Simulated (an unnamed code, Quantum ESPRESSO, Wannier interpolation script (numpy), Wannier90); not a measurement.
**InTe: intrinsic spin Hall effect**

How well does InTe turn a charge current into a spin current?

Program: the unnamed code. Level of theory: PBE, plane waves, spinors with spin–orbit coupling; Wannier interpolation. Results are calculated unless marked as measured.

**1. The structure**

Symmetry: Fm-3m, No. 225, cubic system. The conventional cell has a = 6.160 Å, b = 6.160 Å, c = 6.160 Å, α = 90.00°, β = 90.00°, γ = 90.00°. Nearest to In lie 6 Te at 3.08 Å. Nearest to Te lie 6 In at 3.08 Å. Farther neighbours and most contacts between anions are not listed.

Coordinates:

```cif
data_structure
_symmetry_space_group_name_H-M 'P 1'
_symmetry_Int_Tables_number 1
_cell_length_a 4.3558
_cell_length_b 4.3558
_cell_length_c 4.3558
_cell_angle_alpha 60.000
_cell_angle_beta 60.000
_cell_angle_gamma 60.000
_cell_volume 58.44
loop_
_atom_site_label
_atom_site_type_symbol
_atom_site_fract_x
_atom_site_fract_y
_atom_site_fract_z
_atom_site_occupancy
In1 In 0.00000 0.00000 0.00000 1
Te2 Te 0.50000 0.50000 0.50000 1
```

The cell is taken from the Crystallography Open Database. 

**2. SCF on spinors**

A spin Hall current needs spin–orbit coupling here, so the states are spinors from the start. The run fixes the density and the energy scale for the windows of the Wannier step. A path through the zone is solved too, as a test for the model.

Input file input.yaml:

```yaml
crystal:
  lattice:
    - [0.0, 3.08, 3.08]
    - [3.08, 0.0, 3.08]
    - [3.08, 3.08, 0.0]
  atoms:
    - { symbol: In, position: [0.0, 0.0, 0.0] }
    - { symbol: Te, position: [0.5, 0.5, 0.5] }
kpoints:
  mp_grid: { grid: [6, 6, 6] }
  band_path:
    path:
      - [0.0, 0.0, 0.0]
      - [0.5, 0.0, 0.5]
      - [0.625, 0.25, 0.625]
      - [0.375, 0.375, 0.75]
      - [0.0, 0.0, 0.0]
      - [0.5, 0.5, 0.5]
    npoints: 15
scf:
  occupations: { method: fermi_dirac, width: 0.05 }
  n_extra_bands: 9
  max_iter: 120
hamiltonian:
  xc: pbe
magnetization:
  noncollinear: true
  spin_orbit: true
output:
  write_bands: true
  eigenvalues: true
checkpoint:
  write: ck
```

On the command line:

```
$ dft run input.yaml --threads 2 --pin off --max-ram 6144MiB --backend cpu --events-out ev --progress --plain --runs-dir out
```

Numbers of over 12 decimals in the logs are rounded to 6 here.

Output:

```text
scf.n_extra_bands = 9 over 29 filled bands (N_el = 29.0): the run solves 38 bands
Engine: dft, aarch64-unknown-linux-gnu
Pseudopotentials: kind: paw_fr
Pseudopotential: In, paw_fr, valence charge 13, recommended cutoff 420 eV (normal), In.paw#standard-fr
Pseudopotential: Te, paw_fr, valence charge 16, recommended cutoff 420 eV (normal), Te.paw#standard-fr
Functional definition: PBE
  parameter kappa = 0.804
  parameter beta = 0.066725
  exchange = pbe_x(kappa = kappa, mu = beta*pi^2/3)
  correlation = pbe_c(beta = beta)
non-collinear run that drives no moment, with spin-orbit: no starting moment large enough to seed its density (crystal.atoms[].spin), no starting occupations that ask for one, no magnetisation constraint and no magnetic field, so the semilocal B_xc is pinned to zero
Crystal: 2 atoms, lattice volume = 58.436 Å³
Basis set: ecut = 420 eV, 1139 PW (Γ)
Bands: 38, of which v1, the nominal top of the filled ones, is band 29 counted from 1 (28 counted from 0)
Symmetry: 48 space group operations + 48 with time reversal
Magnetic group: BNS 225.117 (UNI 1619), of the structure as read, at distance tolerance 3.9e-5 Å
k-points: 16 of 216
Projection manifold: j_resolved (fully-relativistic pseudo-atomic orbitals)
Non-local potential: In, projectors of the file, l = 0: 2, l = 1: 4, l = 2: 4, l = 3: 4
Non-local potential: Te, projectors of the file, l = 0: 2, l = 1: 4, l = 2: 4, l = 3: 4
PAW form: soft (Blöchl's): semilocal exchange-correlation on the pseudo side does not see the compensation charge
PAW one-centre angular grid: In, 590 points (default); XC on 64 Gauss nodes
PAW one-centre angular grid: Te, 590 points (default); XC on 64 Gauss nodes
Initial density: superposition of atomic densities (chi_scale 0.1, normalization cell, long waves kept (reshape's long-wave potential 0.00 eV rms))
Initial wavefunctions: pseudopotential atomic-orbital guess
Functional: x = pbe(κ = 0.804, μ = 0.219515), c = pbe(β = 0.066725)
SCF iter   1: F=—  HF=-12582.970154 eV  |F-HF|=—  |Δ(HF+E_count)|=         —  Δρ=1.75e-2  dr2=1.26e-1  dr2_m=0.00e0 (ungated)  ethr=3.10e-3  |M|=0.00e0 ∫|m|=0.00e0 μB  |m|>n=0.0e0 m-floor=0.0e0 τ_xc=0.0e0  β_m=0.30  ⟨swp⟩=10.4  Hψ=1692  notcnv=0
preconditioner: auto → none  [insulator: Δε(μ)=0.238 eV  Ē_g=14.433 eV  σ=0.050 eV  W_gap=0.53  n_scr=14 (ndim 8)  ℏωp=21.2 eV  f_vac=0.000  D(μ)=2.63/eV (n_scr^D=14)  ε∞_Penn≈3.2]
SCF iter   2: F=—  HF=-12582.952982 eV  |F-HF|=—  |Δ(HF+E_count)|=   1.72e-2  Δρ=1.04e-2  dr2=4.28e-2  dr2_m=0.00e0 (ungated)  ethr=4.36e-4  |M|=0.00e0 ∫|m|=0.00e0 μB  |m|>n=0.0e0 m-floor=0.0e0 τ_xc=0.0e0  β_m=0.49  ⟨swp⟩=2.2  Hψ=420  notcnv=0  defer=40
preconditioner: auto → Kerker (q_TF=auto, 2.428 Å⁻¹)  [metal: Δε(μ)=0.206 eV  Ē_g=14.356 eV  σ=0.050 eV  W_gap=0.50  n_scr=14 (ndim 8)  ℏωp=21.2 eV  f_vac=0.000  D(μ)=2.54/eV (n_scr^D=14)]
spin=Noncollinear: Kerker preconditioning applied to the charge; magnetization (m_x, m_y, m_z) channels mix plain (no charge-response kernel on spin).
SCF iter   3: F=—  HF=-12582.951815 eV  |F-HF|=—  |Δ(HF+E_count)|=   1.17e-3  Δρ=3.50e-3  dr2=7.73e-3  dr2_m=0.00e0 (ungated)  ethr=1.47e-4  |M|=0.00e0 ∫|m|=0.00e0 μB  |m|>n=0.0e0 m-floor=0.0e0 τ_xc=0.0e0  β_m=0.71  ⟨swp⟩=3.0  Hψ=566  notcnv=0  defer=40
SCF iter   4: F=—  HF=-12582.952099 eV  |F-HF|=—  |Δ(HF+E_count)|=   2.85e-4  Δρ=9.61e-4  dr2=8.81e-4  dr2_m=0.00e0 (ungated)  ethr=2.67e-5  |M|=0.00e0 ∫|m|=0.00e0 μB  |m|>n=0.0e0 m-floor=0.0e0 τ_xc=0.0e0  β_m=0.74  ⟨swp⟩=1.9  Hψ=317  notcnv=0  defer=40
SCF iter   5: F=—  HF=-12582.952102 eV  |F-HF|=—  |Δ(HF+E_count)|=   2.92e-6  Δρ=3.83e-4  dr2=1.21e-4  dr2_m=0.00e0 (ungated)  ethr=3.04e-6  |M|=0.00e0 ∫|m|=0.00e0 μB  |m|>n=0.0e0 m-floor=0.0e0 τ_xc=0.0e0  β_m=0.84  ⟨swp⟩=3.0  Hψ=520  notcnv=0  defer=40
SCF iter   6: F=—  HF=-12582.952160 eV  |F-HF|=—  |Δ(HF+E_count)|=   5.80e-5  Δρ=1.08e-4  dr2=1.02e-5  dr2_m=0.00e0 (ungated)  ethr=4.16e-7  |M|=0.00e0 ∫|m|=0.00e0 μB  |m|>n=0.0e0 m-floor=0.0e0 τ_xc=0.0e0  β_m=0.92  ⟨swp⟩=2.0  Hψ=357  notcnv=0  defer=40
SCF iter   7: F=—  HF=-12582.952172 eV  |F-HF|=—  |Δ(HF+E_count)|=   1.17e-5  Δρ=3.79e-5  dr2=1.26e-6  dr2_m=0.00e0 (ungated)  ethr=3.51e-8  |M|=0.00e0 ∫|m|=0.00e0 μB  |m|>n=0.0e0 m-floor=0.0e0 τ_xc=0.0e0  β_m=0.96  ⟨swp⟩=2.0  Hψ=355  notcnv=0  defer=40
SCF iter   8: F=-12582.952173 eV  HF=-12582.952173 eV  |F-HF|=2.98e-8  |Δ(HF+E_count)|=   5.41e-7  Δρ=6.55e-6  dr2=3.82e-8  dr2_m=0.00e0 (ungated)  ethr=3.45e-10  |M|=0.00e0 ∫|m|=0.00e0 μB  |m|>n=0.0e0 m-floor=0.0e0 τ_xc=0.0e0  ⟨swp⟩=7.8  Hψ=1203  notcnv=0
SCF 1 converged in 8 iterations: F = -12582.952173 eV  dr2 = 3.82e-8
  greatest PAW one-centre occupation: 0.997 electrons in one spin orbital (limit 2), on the Te atom at site 1 (counted from 0), in its partial waves of l = 2
NSCF: frozen V_eff on 76 k-points
SCF converged after 8 iterations
Magnetization: |M| = 0.0000 μB,  M = (+0.0000, +0.0000, +0.0000) μB
Absolute magnetization: 0.0000 μB (∫|m|)
  site 0: m = (+0.0000, +0.0000, +0.0000) μB, |m| = 0.0000 μB  (R = 1.27 Å)
  site 1: m = (+0.0000, +0.0000, +0.0000) μB, |m| = 0.0000 μB  (R = 1.27 Å)
Free energy (F): -12582.952173 eV
Harris-Foulkes:  -12582.952173 eV  (|F-HF|=2.98e-8)
Internal energy: -12582.933694 eV  (E = F + TS)
E sigma→0 (E₀):  -12582.942933 eV
Entropy (-TS):   -0.018479 eV (-9.239 meV/atom)
Fermi energy:    9.754714 eV
--- Per-component energies (eV) ---
  E_band       = -276.240106
  E_kinetic    = 423.216697
  E_local      = -2318.109178  (includes V_loc(G=0)·N_el)
  E_nonlocal   = 57.215680
  E_hartree    = 1223.456491
  E_xc         = -340.578923
  E_vxc        = -204.458538  (∫ρ·V_xc dr)
  E_paw        = -8820.793393  (= ΣΔE_a)
  E_vpaw       = -681.005022  (= ΣTr[D̂ρ^β])
  E_aug_tail   = -0.000139  (compensation charges beyond the density's cutoff)
  E_ewald      = -2807.340929
  E_smearing   = -0.018479  (= −TS)
  E_closure    = 0.000000  (closes the sum)
  Σ components = -12582.952173   (vs F -12582.952173, Δ=0.00e0)
--- Band table (eV; the first three rows and the last of 16) ---
  k-point 0: bands = [... 25 lower, 7.7107, 8.5543, 8.5543, 8.5543, 8.5543, 14.7339, 14.7339, 15.4582, ... 5 higher]
  k-point 1: bands = [... 25 lower, 7.9704, 8.5847, 8.5847, 9.9563, 9.9563, 13.5163, 13.5163, 13.9762, ... 5 higher]
  k-point 2: bands = [... 25 lower, 8.1059, 8.6971, 8.6971, 10.8483, 10.8483, 12.2168, 12.2168, 12.5883, ... 5 higher]
  k-point 15: bands = [... 25 lower, 5.0179, 5.9748, 5.9748, 9.1539, 9.1539, 13.7110, 13.7110, 13.9818, ... 5 higher]
```

The job ended after 12 s (2 threads of Arm Neoverse V2, shared host; peak memory 0.48 GiB).

The column dr2 measures how far the density is from self-consistency, as an energy; F and HF (Harris–Foulkes) agree once it is small.

This step gave:

```yaml
fermi_energy: 9.755 eV
```

The run, held to time reversal, converged; its Fermi energy lies at 9.75 eV on this program's zero.

**3. Overlaps and projections**

The dense sums are done on a tight-binding model made from this coarse mesh. The frozen window covers the Fermi energy, where the model has to be best; the outer window reaches high to give the trial orbitals states to project on.

Trial orbitals: In 5s, In 5p, Te 5s and Te 5p (16 spinor functions). The windows are counted from the Fermi energy of the run before: outer to 12.4 eV above it, frozen to 1.9 eV.

input.yaml, the sections that differ from step 2:

```yaml
kpoints:
  mp_grid: { grid: [6, 6, 6] }
checkpoint:
  read: ck
output:
  wannier:
    kmesh: [4, 4, 4]
    projections:
      - { species: In, l: s, shell: 5 }
      - { species: In, l: p, shell: 5 }
      - { species: Te, l: s, shell: 5 }
      - { species: Te, l: p, shell: 5 }
    seedname: w
    disentanglement: { window: [-2.86, 22.14], frozen_window: [-2.86, 11.71] }
# crystal, scf, hamiltonian, magnetization: as in step 2
```

Output:

```text
[...]
Crystal: 2 atoms, lattice volume = 58.436 Å³
Basis set: ecut = 420 eV, 1139 PW (Γ)
Bands: 38, of which v1, the nominal top of the filled ones, is band 29 counted from 1 (28 counted from 0)
Symmetry: 48 space group operations + 48 with time reversal
[...]
k-points: 16 of 216
Projection manifold: j_resolved (fully-relativistic pseudo-atomic orbitals)
[...]
Stability of the state it starts from, as read at its close in the noncollinear treatment: not read negative (Ritz values of 1 − χ₀K, real part plus size of imaginary part, from 0.91 to 1.0, by its mixing steps under the symmetry group of the SCF that read it)
[...]
iter 1 solved again at ethr=1.80e-6 eV; its pass at ethr=3.10e-3 eV (dr2=5.22e-4 eV) is discarded
SCF iter   1: F=—  HF=-12582.952171 eV  |F-HF|=—  |Δ(HF+E_count)|=         —  Δρ=9.51e-6  dr2=5.72e-8  dr2_m=0.00e0 (ungated)  ethr=1.80e-6  |M|=0.00e0 ∫|m|=0.00e0 μB  |m|>n=0.0e0 m-floor=0.0e0 τ_xc=0.0e0  β_m=0.30  ⟨swp⟩=3.1  Hψ=2394  notcnv=0
eigensolver tolerance schedule: the retry pair's looser diagonalisation over-reported the residual by 9115.88 of it (diagonalisation noise at an unbounded share of the residual, at the tolerance the schedule requests for it); recorded, not acted on — ethr = c·dr2/N_el stays at c = 1.0e-1
[...]
SCF iter   2: F=—  HF=-12582.952173 eV  |F-HF|=—  |Δ(HF+E_count)|=   1.18e-6  Δρ=4.53e-6  dr2=1.84e-8  dr2_m=0.00e0 (ungated)  ethr=1.97e-10  |M|=0.00e0 ∫|m|=0.00e0 μB  |m|>n=0.0e0 m-floor=0.0e0 τ_xc=0.0e0  β_m=0.34  ⟨swp⟩=6.9  Hψ=1252  notcnv=0
SCF iter   3: F=-12582.952173 eV  HF=-12582.952173 eV  |F-HF|=4.37e-9  |Δ(HF+E_count)|=   2.64e-9  Δρ=3.10e-6  dr2=9.28e-9  dr2_m=0.00e0 (ungated)  ethr=6.35e-11  |M|=0.00e0 ∫|m|=0.00e0 μB  |m|>n=0.0e0 m-floor=0.0e0 τ_xc=0.0e0  ⟨swp⟩=1.0  Hψ=672  notcnv=0
SCF 1 converged in 3 iterations: F = -12582.952173 eV  dr2 = 9.28e-9
[...]
NSCF: frozen V_eff on 11 k-points
the Wannier pass solved 11 of the 64 points of its mesh, and has the states at the others by symmetry: states obtained by the crystal's operations at points that were solved too leave a residual of 3.16e-13 eV (read by the count's bands and the next), within 6.67e-6 eV
[...]
SCF converged after 3 iterations
Magnetization: |M| = 0.0000 μB,  M = (+0.0000, +0.0000, +0.0000) μB
Absolute magnetization: 0.0000 μB (∫|m|)
  site 0: m = (+0.0000, +0.0000, +0.0000) μB, |m| = 0.0000 μB  (R = 1.27 Å)
  site 1: m = (+0.0000, +0.0000, +0.0000) μB, |m| = 0.0000 μB  (R = 1.27 Å)
Free energy (F): -12582.952173 eV
[...]
Internal energy: -12582.933693 eV  (E = F + TS)
E sigma→0 (E₀):  -12582.942933 eV
Entropy (-TS):   -0.018479 eV (-9.240 meV/atom)
Fermi energy:    9.754741 eV
[...]
--- Band table (eV; the first three rows and the last of 16) ---
  k-point 0: bands = [... 25 lower, 7.7107, 8.5543, 8.5543, 8.5543, 8.5543, 14.7339, 14.7339, 15.4582, ... 5 higher]
  k-point 1: bands = [... 25 lower, 7.9705, 8.5848, 8.5848, 9.9564, 9.9564, 13.5163, 13.5163, 13.9762, ... 5 higher]
  k-point 2: bands = [... 25 lower, 8.1059, 8.6972, 8.6972, 10.8483, 10.8483, 12.2169, 12.2169, 12.5883, ... 5 higher]
  k-point 15: bands = [... 25 lower, 5.0179, 5.9748, 5.9748, 9.1539, 9.1539, 13.7110, 13.7110, 13.9818, ... 5 higher]
```

It took 15 s on 2 threads; peak memory 0.58 GiB; 28 s of CPU time.

The run warns that some states missed the solver's threshold; the test on the path below shows whether that reached the model.

The run wrote the overlaps, projections and energies for the next step.

(Continued in part 2 of 2.)

[Logs and program files are shortened in this print: banners, set-up blocks, solver, clock and traceback lines can be left out without a mark of their own.]

[Logs are printed without paths, hosts, clocks, repeated set-up lines and the standing remarks that a program may print on its own settings, such as how far it seeks lower states.]

[Hosts, paths, dates, database ids (printed as entryN), source tags and the programs' standing remarks are cut or masked in the printed files.]

[Where a cell is said to come from a database of computed structures, the database is the Materials Project.]

[Lattice constants of own cells that a recipe calls measured were typed without a cited source.]

[This study's Quantum ESPRESSO runs used version 7.5.]
